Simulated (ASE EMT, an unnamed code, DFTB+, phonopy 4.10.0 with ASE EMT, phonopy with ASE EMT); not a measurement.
# AlPt (Pm-3m): a ladder of cost for phonons

What does a cheap method lose on the vibrations of AlPt (Pm-3m)?

Program: the unnamed code. Level of theory: DFT LDA, scalar-relativistic, plane waves, PAW (first level). Results are calculated unless marked as measured.

Most raw output is cut from this account.

## (1) Starting point

The structure is cubic, space group Pm-3m (No. 221). The conventional cell has a = 3.092 Å, b = 3.092 Å, c = 3.092 Å, α = 90.00°, β = 90.00°, γ = 90.00°. Nearest to Al lie 8 Pt at 2.68 Å. Nearest to Pt lie 8 Al at 2.68 Å. Farther neighbours are not listed.

## (2) A first look

A cheap run with smearing and empty bands tells whether the crystal has a gap, which sets the smearing width and the k meshes later on.

The input, input.yaml:

```yaml
crystal:
  lattice:
    - [3.091546, 0.0, 0.0]
    - [0.0, 3.091546, 0.0]
    - [0.0, 0.0, 3.091546]
  atoms:
    - { symbol: Al, position: [0.0, 0.0, 0.0] }
    - { symbol: Pt, position: [0.5, 0.5, 0.5] }
kpoints:
  mp_grid: { grid: [6, 6, 6] }
hamiltonian:
  xc: lda
scf:
  occupations: { method: gaussian, width: 0.1 }
output:
  forces: true
  stress: true
  eigenvalues: true
```

Command:

```
dft run input.yaml --threads 2 --pin off --max-ram 5120MiB --backend cpu --events-out ev --progress --plain --runs-dir out
```

Wall time 1.5 s (2 threads of Intel Xeon Platinum 8488C (Sapphire Rapids), shared host); peak memory 0.32 GiB.

Numbers from this step:

* pressure: -9.461 GPa
* volume per atom: 14.77 Å³
* gap on the k-mesh: 0 eV

No gap opens on this mesh, so smearing is kept; the start stands at -9.5 GPa.

## (3) Rough relaxation

The start is far from rest, so a first relaxation with loose thresholds takes it most of the way.

Edit input.yaml of step 2 so:

```diff
@@ -18 +18,6 @@
   eigenvalues: true
+relax:
+  adjacent_minimum: "off"
+  f_tol: 0.05
+  max_steps: 80
+  cell: { stress_tol: 0.5 }
```

The job ended after 2.7 s (2 threads; peak memory 0.34 GiB).

Relaxation path:

| step | energy less that of the first step (eV) | largest force component (eV/Å) | pressure (GPa) | volume (Å³) |
| --- | --- | --- | --- | --- |
| 1 | 0.0000 | 0.0000 | -9.46 | 29.55 |
| 2 | -0.0188 | 0.0000 | 8.64 | 27.07 |
| 3 | -0.0450 | 0.0000 | -0.73 | 28.20 |
| 4 | -0.0453 | 0.0000 | -0.01 | 28.10 |
| 5* | -0.0449 | 0.0000 | -0.02 | 28.10 |

Relaxation steps marked * repeat the geometry before them on a plane-wave basis chosen anew for their cell, so energy and pressure can jump there.

The run keeps the 48 symmetry operations that it works with, so distortions that break them were not tested.

| conventional cell, symmetrised | before | after | change |
| --- | --- | --- | --- |
| a (Å) | 3.092 | 3.040 | -1.7 % |
| b (Å) | 3.092 | 3.040 | -1.7 % |
| c (Å) | 3.092 | 3.040 | -1.7 % |
| volume (Å³/atom) | 14.77 | 14.05 | -4.9 % |

Final coordinates:

```xyz
2
Lattice="3.0403 0.0000 0.0000 0.0000 3.0403 0.0000 0.0000 0.0000 3.0403" Properties=species:S:1:pos:R:3 pbc="T T T"
Al    0.0000    0.0000    0.0000
Pt    1.5202    1.5202    1.5202
```

Numbers from this step:

| Property | Result |
| --- | --- |
| pressure | -0.02037 GPa |
| volume per atom | 14.05 Å³ |

## (4) Relaxation

Harmonic phonons need atoms free of forces, and the cell at zero pressure is wanted, so the reference level first brings cell and atoms to rest.

The input, input.yaml:

```yaml
crystal:
  lattice:
    - [3.0403175642, 0.0, 0.0]
    - [0.0, 3.0403175642, 0.0]
    - [0.0, 0.0, 3.0403175642]
  atoms:
    - { symbol: Al, position: [0.0, 0.0, 0.0] }
    - { symbol: Pt, position: [0.5, 0.5, 0.5] }
kpoints:
  mp_grid: { grid: [12, 12, 12] }
hamiltonian:
  xc: lda
scf:
  occupations: { method: gaussian, width: 0.1 }
output:
  forces: true
  stress: true
  eigenvalues: true
  write_density: true
  write_potential: true
  elf: true
  volumetric_format: npy
relax:
  adjacent_minimum: "off"
  f_tol: 0.005
  max_steps: 80
  cell: { stress_tol: 0.05 }
```

Run time: 3.3 s. Hardware: 2 threads; peak memory 0.4 GiB.

Little changed from the start: no atom moved by 0.005 Å and no cell edge by 0.1 %.

Numbers from this step:

| Property | Result |
| --- | --- |
| pressure | -0.001027 GPa |
| volume per atom | 14.03 Å³ |

## (5) Tight relaxation

Linear response wants forces and stress near zero, so the relaxation is tightened. Mesh or smearing change with it, which can move the cell a little.

The input, input.yaml:

```yaml
crystal:
  lattice:
    - [3.0387852315, 0.0, 0.0]
    - [0.0, 3.0387852315, 0.0]
    - [0.0, 0.0, 3.0387852315]
  atoms:
    - { symbol: Al, position: [0.0, 0.0, 0.0] }
    - { symbol: Pt, position: [0.5, 0.5, 0.5] }
kpoints:
  mp_grid: { grid: [12, 12, 12] }
hamiltonian:
  xc: lda
scf:
  occupations: { method: methfessel_paxton, width: 0.15 }
output:
  forces: true
  stress: true
  eigenvalues: true
relax:
  adjacent_minimum: "off"
  f_tol: 0.001
  max_steps: 60
  cell: { stress_tol: 0.01 }
```

Elapsed: 1.7 s, on 2 threads; peak memory 0.39 GiB; 3.1 s of CPU time.

Little changed from the start: no atom moved by 0.005 Å and no cell edge by 0.1 %.

Worked out from the results:

* pressure: 0.001614 GPa

The pressure is down to 0.002 GPa, small enough for phonons.

## (6) Reference phonons by linear response

Linear response needs no supercell and no finite shift, so it serves as the reference.

input.yaml, the sections that differ from step 5:

```yaml
output:
  eigenvalues: true
phonons:
  method: dfpt
  qmesh: [3, 3, 3]
  temperatures: { t_max: 1000, t_step: 50 }
  qpath:
    path:
      - [[0.0, 0.0, 0.0], [0.0, 0.5, 0.0], [0.5, 0.5, 0.0], [0.0, 0.0, 0.0], [0.5, 0.5, 0.5], [0.0, 0.5, 0.0]]
      - [[0.5, 0.5, 0.5], [0.5, 0.5, 0.0]]
    npoints: 12
# crystal, kpoints, hamiltonian, scf: as in step 5
# relax: removed
```

The job ended after 89 s (2 threads; peak memory 1.3 GiB).

Numbers from this step:

* sum-rule residual before enforcement: 1.00e-4 eV/Å²
* lowest frequency on the path: -40.49 cm⁻¹
* share of modes beyond 3i cm⁻¹ on the dense interpolated mesh: 0.0268
* highest optical zone-centre mode (no LO-TO term): 225.2 cm⁻¹
* lowest optical zone-centre mode: 225.2 cm⁻¹
* lowest mode on the q mesh (acoustic ones at the zone centre apart): -27.39 cm⁻¹

Frequencies (cm⁻¹) at each irreducible wavevector; negative means imaginary. Frequencies by wavevector:

| q (fractions) | star | mode 1 | mode 2 | mode 3 | mode 4 | mode 5 | mode 6 |
| --- | --- | --- | --- | --- | --- | --- | --- |
| 0 0 0 | 1 | 0 | 0 | 0 | 225.2 | 225.2 | 225.2 |
| 0 0 0.3333 | 6 | 53.38 | 53.38 | 86.94 | 241.8 | 241.8 | 329.2 |
| 0 0.3333 0.3333 | 12 | -27.39 | 53.7 | 60.05 | 228.7 | 274.8 | 309.2 |
| 0.3333 0.3333 0.3333 | 8 | 40.52 | 54.3 | 54.3 | 283.7 | 285.8 | 285.8 |

No LO-TO term; unit eigenvectors of the mass-weighted matrix. Modes at Γ, with each element's share of the kinetic energy:

| mode | frequency (cm⁻¹) | symmetry | Al % | Pt % |
| --- | --- | --- | --- | --- |
| 1 | 0.0 | T1u | 12 | 88 |
| 2 | 0.0 | T1u | 12 | 88 |
| 3 | 0.0 | T1u | 12 | 88 |
| 4 | 225.2 | T1u | 88 | 12 |
| 5 | 225.2 | T1u | 88 | 12 |
| 6 | 225.2 | T1u | 88 | 12 |

Displacements in mode 4 (225.2 cm⁻¹), the largest set to 1:
```
Al1  1.00  0.00  0.00
Pt2 -0.14  0.00  0.00
```

The lowest mode on the 3×3×3 mesh, acoustic ones at Γ apart, is imaginary, 27i cm⁻¹.

## (7) Forces on displaced supercells, DFTB+ GFN1-xTB

Moving one atom of a 3×3×3 supercell by 0.02 Å and reading all forces gives a row of force constants; symmetry keeps the number of cells small. Extended tight binding keeps a minimal basis and fitted matrix elements, to save cost against DFT; its parameters were fitted to molecules.

This step: GFN1-xTB tight binding, periodic (DFTB+ 25.1).

The input, forces.py:

```python
import os
import numpy as np
from ase.io import read, write
from ase.units import Rydberg
from ase.calculators.dftb import Dftb
from glob import glob

def calculator(label):
    return Dftb(label=label, directory=label, kpts={'size': (4, 4, 4), 'gamma': True}, Hamiltonian_='xTB', Hamiltonian_Method='GFN1-xTB', Hamiltonian_SCCTolerance=1e-8, Hamiltonian_MaxSCCIterations=200, Hamiltonian_Filling='Fermi { Temperature [K] = 1160 }', Hamiltonian_Mixer='Broyden { MixingParameter = 0.1 }')

forces = []
for name in sorted(glob('POSCAR-*')):
    atoms = read(name, format='vasp')
    atoms.calc = calculator(name.replace('POSCAR', 'disp'))
    forces.append(atoms.get_forces())
    print(name, 'energy', round(atoms.get_potential_energy(), 6), 'eV  largest force', round(float(abs(forces[-1]).max()), 5), 'eV/A', flush=True)
np.save('forces.npy', np.array(forces))
```

The input, POSCAR:

```
Al Pt
 1.0000000000000000
     3.0387852314999999    0.0000000000000000    0.0000000000000000
     0.0000000000000000    3.0387852314999999    0.0000000000000000
     0.0000000000000000    0.0000000000000000    3.0387852314999999
 Al  Pt 
   1   1
Direct
  0.0000000000000000  0.0000000000000000  0.0000000000000000
  0.4999999999999999  0.4999999999999999  0.4999999999999999
```

The input, displace.py:

```python
import phonopy
from phonopy.interface.calculator import read_crystal_structure, write_supercells_with_displacements
cell, info = read_crystal_structure('POSCAR', interface_mode='vasp')
ph = phonopy.Phonopy(cell, supercell_matrix=[3, 3, 3], primitive_matrix='P')
ph.generate_displacements(distance=0.02)
write_supercells_with_displacements('vasp', ph.supercell, ph.supercells_with_displacements)
ph.save('phonopy_disp.yaml')
print(len(ph.supercells_with_displacements), 'displaced supercells of', len(ph.supercell), 'atoms')
```

Command:

```
python displace.py
OMP_NUM_THREADS=2 python forces.py
```

The run was cut off at its time limit.

The time allotted to this level ran out, so this level gives no phonons.

## (8) The level's own cell, DFTB+ GFN1-xTB

A level has its own equilibrium cell, which is sought here; levels that aren't relaxed below take the first one's cell. 

The input, relax.py:

```python
import os
import numpy as np
from ase.io import read, write
from ase.units import Rydberg
from ase.calculators.dftb import Dftb
from ase.constraints import FixSymmetry
from ase.optimize import BFGS
from ase.filters import FrechetCellFilter

def calculator(label):
    return Dftb(label=label, directory=label, kpts={'size': (12, 12, 12), 'gamma': True}, Hamiltonian_='xTB', Hamiltonian_Method='GFN1-xTB', Hamiltonian_SCCTolerance=1e-8, Hamiltonian_MaxSCCIterations=200, Hamiltonian_Filling='Fermi { Temperature [K] = 1160 }', Hamiltonian_Mixer='Broyden { MixingParameter = 0.1 }')

atoms = read('POSCAR')
atoms.set_constraint(FixSymmetry(atoms))
atoms.calc = calculator('relax')
opt = BFGS(FrechetCellFilter(atoms), trajectory='relax.traj')
if not opt.run(fmax=0.002, steps=60):
    raise RuntimeError('relaxation not converged')
print('cell', atoms.cell.cellpar().round(4), 'volume per atom', round(atoms.get_volume() / len(atoms), 4))
atoms.set_constraint()
if not os.environ.get('OMPI_COMM_WORLD_RANK', '0').strip('0'):
    write('POSCAR_relaxed', atoms, format='vasp', direct=True, parallel=False)
```

POSCAR is that of step 7.

Command:

```
OMP_NUM_THREADS=2 python relax.py
```

The run was cut off at its time limit.

The time allotted to this level ran out, so this level gives no phonons.

## (9) Displaced cells, DFTB+ GFN2-xTB

Extended tight binding keeps a minimal basis and fitted matrix elements, to save cost against DFT; its parameters were fitted to molecules.

This step: GFN2-xTB tight binding, periodic (DFTB+ 25.1).

Edit forces.py of step 7 so:

```diff
@@ -8,3 +8,3 @@
 def calculator(label):
-    return Dftb(label=label, directory=label, kpts={'size': (4, 4, 4), 'gamma': True}, Hamiltonian_='xTB', Hamiltonian_Method='GFN1-xTB', Hamiltonian_SCCTolerance=1e-8, Hamiltonian_MaxSCCIterations=200, Hamiltonian_Filling='Fermi { Temperature [K] = 1160 }', Hamiltonian_Mixer='Broyden { MixingParameter = 0.1 }')
+    return Dftb(label=label, directory=label, kpts={'size': (4, 4, 4), 'gamma': True}, Hamiltonian_='xTB', Hamiltonian_Method='GFN2-xTB', Hamiltonian_SCCTolerance=1e-8, Hamiltonian_MaxSCCIterations=200, Hamiltonian_Filling='Fermi { Temperature [K] = 1160 }', Hamiltonian_Mixer='Broyden { MixingParameter = 0.1 }')
```

POSCAR is that of step 8.

displace.py is that of step 7.

Command:

```
python displace.py
OMP_NUM_THREADS=2 python forces.py
```

The run was cut off at its time limit.

The time allotted to this level ran out, so this level gives no phonons.

## (10) The level's own cell, ASE EMT EMT

A level has its own equilibrium cell, which is sought here; levels that aren't relaxed below take the first one's cell. A fitted potential has no electrons, so forces cost next to nothing and the supercell can be larger; its curvature is only as good as its fit.

This step: effective-medium theory potential (ASE EMT 3.29).

Edit relax.py of step 8 so:

```diff
@@ -4,3 +4,3 @@
 from ase.units import Rydberg
-from ase.calculators.dftb import Dftb
+from ase.calculators.emt import EMT
 from ase.constraints import FixSymmetry
@@ -10,3 +10,3 @@
 def calculator(label):
-    return Dftb(label=label, directory=label, kpts={'size': (12, 12, 12), 'gamma': True}, Hamiltonian_='xTB', Hamiltonian_Method='GFN1-xTB', Hamiltonian_SCCTolerance=1e-8, Hamiltonian_MaxSCCIterations=200, Hamiltonian_Filling='Fermi { Temperature [K] = 1160 }', Hamiltonian_Mixer='Broyden { MixingParameter = 0.1 }')
+    return EMT()
```

POSCAR is that of step 9.

Command:

```
python relax.py
```

The steps of the relaxation:

| step | energy less that of the first step (eV) | volume (Å³) |
| --- | --- | --- |
| 1 | 0.0000 | 28.06 |
| 2 | -0.1377 | 29.26 |
| 3 | -0.2842 | 32.20 |
| 4 | -0.2851 | 32.53 |
| 5 | -0.2852 | 32.44 |

| conventional cell, symmetrised | before | after | change |
| --- | --- | --- | --- |
| a (Å) | 3.039 | 3.189 | +5.0 % |
| b (Å) | 3.039 | 3.189 | +5.0 % |
| c (Å) | 3.039 | 3.189 | +5.0 % |
| volume (Å³/atom) | 14.03 | 16.22 | +15.6 % |

The relaxed structure:

```
Al Pt
1.0
     3.18941    0.00000    0.00000
     0.00000    3.18941    0.00000
     0.00000    0.00000    3.18941
Al Pt
1 1
Direct
  0.00000 0.00000 0.00000
  0.50000 0.50000 0.50000
```

Worked out from the results:

```yaml
volume_per_atom: 16.22 Å³
```

Its volume is 15.6 % above that of the first level.

## (11) Forces on displaced supercells, ASE EMT EMT (own cell)

The input, forces.py:

```python
import os
import numpy as np
from ase.io import read, write
from ase.units import Rydberg
from ase.calculators.emt import EMT
from glob import glob

def calculator(label):
    return EMT()

forces = []
for name in sorted(glob('POSCAR-*')):
    atoms = read(name, format='vasp')
    atoms.calc = calculator(name.replace('POSCAR', 'disp'))
    forces.append(atoms.get_forces())
    print(name, 'energy', round(atoms.get_potential_energy(), 6), 'eV  largest force', round(float(abs(forces[-1]).max()), 5), 'eV/A', flush=True)
np.save('forces.npy', np.array(forces))
```

The input, POSCAR:

```
Al Pt
 1.0000000000000000
     3.1894105999999978    0.0000000000000000    0.0000000000000000
     0.0000000000000000    3.1894105999999978    0.0000000000000000
     0.0000000000000000    0.0000000000000000    3.1894105999999978
 Al  Pt 
   1   1
Direct
  0.0000000000000000  0.0000000000000000  0.0000000000000000
  0.5000000000000000  0.5000000000000000  0.5000000000000000
```

displace.py is that of step 9.

Command:

```
python displace.py
python forces.py
```

The largest force components lie between 0.12 and 0.14 eV/Å.

## (12) Force constants by phonopy, ASE EMT EMT (own cell)

Forces over shifts give the constants, symmetry fills in the rest, and the drift of the forces is removed so that the acoustic modes vanish at Γ. Only wavevectors that fit the supercell are exact.

The input, phonons.py:

```python
import numpy as np
import phonopy

ph = phonopy.load('phonopy_disp.yaml', produce_fc=False, is_nac=False)
f = np.load('forces.npy')
ph.forces = f - f.mean(axis=1, keepdims=True)
ph.produce_force_constants()
ph.symmetrize_force_constants()
ph.run_mesh([3, 3, 3], is_gamma_center=True)
m = ph.get_mesh_dict()
for q, w, x in zip(m['qpoints'], m['weights'], m['frequencies']):
    print('q', np.round(q, 4), 'weight', w, 'THz', np.round(x, 3))
ph.run_mesh([15, 15, 15], is_gamma_center=True)
ph.run_thermal_properties(temperatures=[100, 300], cutoff_frequency=0.05)
for t, F, S, C in zip(*ph.thermal_properties.thermal_properties):
    print(f'T {t:.0f} K  F {F:.3f} kJ/mol  S {S:.3f} J/K/mol  Cv {C:.3f} J/K/mol')
```

Command:

```
python phonons.py
```

Numbers from this step:

* share of modes beyond 3i cm⁻¹ on the dense interpolated mesh: 0
* mean frequency: 172.9 cm⁻¹
* Debye temperature (second moment): 370 K
* logarithmic mean frequency: 140.8 cm⁻¹
* lowest frequency on the path: 0 cm⁻¹
* highest optical zone-centre mode (no LO-TO term): 273.9 cm⁻¹
* lowest optical zone-centre mode: 273.9 cm⁻¹
* lowest mode on the q mesh (acoustic ones at the zone centre apart): 51.11 cm⁻¹
* zero-point energy per atom: 32.15 meV
* heat capacity at 300 K: 23.19 J/(mol atoms K)
* vibrational entropy at 300 K: 35.66 J/(mol atoms K)

No LO-TO term; unit eigenvectors of the mass-weighted matrix. Modes at Γ, with each element's share of the kinetic energy:

| mode | frequency (cm⁻¹) | symmetry | Al % | Pt % |
| --- | --- | --- | --- | --- |
| 1 | 0.0 | T1u | 12 | 88 |
| 2 | 0.0 | T1u | 12 | 88 |
| 3 | 0.0 | T1u | 12 | 88 |
| 4 | 273.9 | T1u | 88 | 12 |
| 5 | 273.9 | T1u | 88 | 12 |
| 6 | 273.9 | T1u | 88 | 12 |

Frequencies (cm⁻¹) at each irreducible wavevector; negative means imaginary. Frequencies by wavevector:

| q (fractions) | star | mode 1 | mode 2 | mode 3 | mode 4 | mode 5 | mode 6 |
| --- | --- | --- | --- | --- | --- | --- | --- |
| 0 0 0 | 1 | 0 | 0 | 0 | 273.9 | 273.9 | 273.9 |
| 0.3333 0 0 | 6 | 83.76 | 83.76 | 86.79 | 257 | 257 | 289.5 |
| 0.3333 0.3333 0 | 12 | 51.11 | 69.06 | 94.72 | 254.3 | 277.5 | 281.6 |
| 0.3333 0.3333 0.3333 | 8 | 69.53 | 84.95 | 84.95 | 268.1 | 268.1 | 276.3 |

Phonopy, no LO-TO term. The phonon branches at the labelled points (cm⁻¹):

| point | branch 1 | branch 2 | branch 3 | branch 4 | branch 5 | branch 6 |
| --- | --- | --- | --- | --- | --- | --- |
| Γ | 0 | 0 | 0 | 274 | 274 | 274 |
| halfway | 68 | 68 | 82 | 263 | 263 | 281 |
| X | 86 | 97 | 97 | 251 | 251 | 299 |
| halfway | 59 | 71 | 97 | 253 | 269 | 291 |
| M | 19 | 19 | 98 | 254 | 284 | 284 |
| halfway | 58 | 85 | 90 | 258 | 274 | 276 |
| Γ | 0 | 0 | 0 | 274 | 274 | 274 |
| halfway | 79 | 79 | 81 | 267 | 267 | 275 |
| R | 92 | 92 | 92 | 269 | 269 | 269 |
| halfway | 63 | 73 | 94 | 261 | 269 | 284 |
| X | 86 | 97 | 97 | 251 | 251 | 299 |
| jump to R | 92 | 92 | 92 | 269 | 269 | 269 |
| halfway | 67 | 67 | 95 | 262 | 276 | 276 |
| M | 19 | 19 | 98 | 254 | 284 | 284 |

The phonon density of states has structure finer than the step of the table below, so its rows give means over 10 cm⁻¹, whole bins alone (the curve runs from -10 to 318 cm⁻¹). Peaks (cm⁻¹: height): Al 257.8: 0.0858, 270.2: 0.0867; Pt 66.2: 0.0594, 93.0: 0.104.

Phonopy on the run's constants, 17x17x17 mesh, Gaussian sigma 2.3 cm-1. Phonon density of states against wavenumber; means over each step; values in 1/cm⁻¹/cell:

| wavenumber (cm⁻¹) | Al | Pt |
| --- | --- | --- |
| 0 | 6.2e-6 | 4.9e-5 |
| 10 | 3.2e-6 | 3.3e-5 |
| 20 | 1.3e-4 | 0.00108 |
| 30 | 3.7e-4 | 0.00353 |
| 40 | 8.5e-4 | 0.00885 |
| 50 | 0.00158 | 0.0189 |
| 60 | 0.00295 | 0.0429 |
| 70 | 0.00300 | 0.0560 |
| 80 | 0.00158 | 0.0468 |
| 90 | 7.8e-4 | 0.0795 |
| 100 | 8.0e-5 | 0.0311 |
| 110 | 0 | 2.5e-5 |
| 120 | 0 | 0 |
| 130 | 0 | 0 |
| 140 | 0 | 0 |
| 150 | 0 | 0 |
| 160 | 0 | 0 |
| 170 | 0 | 0 |
| 180 | 0 | 0 |
| 190 | 0 | 0 |
| 200 | 0 | 0 |
| 210 | 0 | 0 |
| 220 | 0 | 0 |
| 230 | 0 | 0 |
| 240 | 1.7e-5 | 0 |
| 250 | 0.0269 | 2.2e-4 |
| 260 | 0.0797 | 0.00199 |
| 270 | 0.0815 | 0.00421 |
| 280 | 0.0671 | 0.00370 |
| 290 | 0.0292 | 0.00114 |
| 300 | 0.00421 | 5.7e-5 |
| 310 | 4.3e-6 | 0 |

Harmonic thermodynamic functions per atom, summed over the density of states scaled to three modes an atom; melting is ignored. Thermodynamic functions:

| T (K) | F_vib (meV/atom) | S (J/mol-atom/K) | C_V (J/mol-atom/K) |
| --- | --- | --- | --- |
| 0 | 32.15 | 0 | 0 |
| 50 | 31.23 | 5.466 | 8.827 |
| 100 | 26.21 | 13.71 | 15.3 |
| 200 | 4.92 | 26.6 | 21.34 |
| 300 | -27.6 | 35.66 | 23.19 |
| 400 | -68.23 | 42.45 | 23.92 |
| 500 | -115.1 | 47.83 | 24.28 |
| 600 | -167 | 52.27 | 24.48 |
| 700 | -223.2 | 56.06 | 24.6 |
| 800 | -283.1 | 59.35 | 24.68 |
| 900 | -346.1 | 62.26 | 24.73 |
| 1000 | -412 | 64.87 | 24.77 |

The highest mode goes from 359 cm⁻¹ in the first level to 299 cm⁻¹, in a cell 15.6 % larger, which alone would push it that way. The imaginary modes of the first level are gone.

[end of part 1 of 2]

[Host names and launcher messages were left out of these logs when they were recorded.]

[Logs are printed without paths, hosts, clocks, repeated set-up lines and the standing remarks that a program may print on its own settings, such as how far it seeks lower states.]

[Hosts, paths, dates, database ids (printed as entryN), source tags and the programs' standing remarks are cut or masked in the printed files.]
